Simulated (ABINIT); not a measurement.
BN (P6_3mc), treated twice.

The database entry behind the starting cell has ideal inner coordinates that were not refined, so it need not match the best structure at ambient conditions.

```xyz
4
Lattice="2.5360 0.0000 0.0000 -1.2680 2.1962 0.0000 0.0000 0.0000 4.1990" Properties=species:S:1:pos:R:3 pbc="T T T"
B     1.2680    0.7321    0.0000
B     0.0000    1.4642    2.0995
N     1.2680    0.7321    1.5746
N     0.0000    1.4642    3.6741
```

The cell and positions come from the Crystallography Open Database and are kept as given unless a step says otherwise. This is not the form that BN usually takes at ambient conditions.

The first (ABINIT, G0W0 on LDA, norm-conserving files, 6×6×4 mesh, 136 bands, screening to 244.9 eV, Godby-Needs plasmon pole) moved the gap on the mesh from 5.05 eV to 6.95 eV.

Question: What gap does the second give (ABINIT, G0W0 on LDA, norm-conserving files, 6×6×4 mesh, 136 bands, screening to 244.9 eV, contour deformation)?

7.02 eV, that is +0.07 eV from the first. These two treatments agree here; that need not hold for other pole counts or grids.

The 6×6×4 mesh is coarse for this cell, which bears on the long-range parts of exchange and screening.

Measured cost of this study's runs, whether or not they are used above (ABINIT, LDA, BN, 4 atoms, cutoff 36 Ha), all on 4 MPI ranks of Arm Neoverse V1, shared host:

| run | k-mesh | bands | screening cutoff | frequencies | wall time |
| --- | --- | --- | --- | --- | --- |
| SCF | 9×9×6 | – | – | – | 9.5 s |
| states at fixed density | 6×6×4 | 144 | – | – | 28 s |
| screening | 6×6×4 | 136 | 9 Ha | plasmon pole | 1.9 min |
| G0W0 self-energy | 6×6×4 | 136 | 9 Ha | plasmon pole | 25 min |
| screening | 6×6×4 | 136 | 9 Ha | – | 3.8 min |
| G0W0 self-energy | 6×6×4 | 136 | 9 Ha | contour deformation | 14 min |

Each time is that of one step. Some steps read the files of earlier runs, which need not all be listed here.

[Paths, hosts, dates, memory and timing lines, banners, echoed tables and standing remarks are left out of the program output.]

[Logs are printed without paths, hosts, clocks, repeated set-up lines and the standing remarks that a program may print on its own settings, such as how far it seeks lower states.]

[Runs of the session that timed out or met a known fault of the program may be left out.]

[Hosts, paths, dates, database ids (printed as entryN), source tags and the programs' standing remarks are cut or masked in the printed files.]

[G0W0 gaps are taken among the corrected bands and points alone; a level outside them can change the order at an edge.]

[Where the unnamed code stands beside ABINIT at settings called matched, ABINIT's density can come from a denser mesh and the files from another edition; pairs whose starting gaps differed by over 0.03 eV were left out, so agreement reads better than it is.]
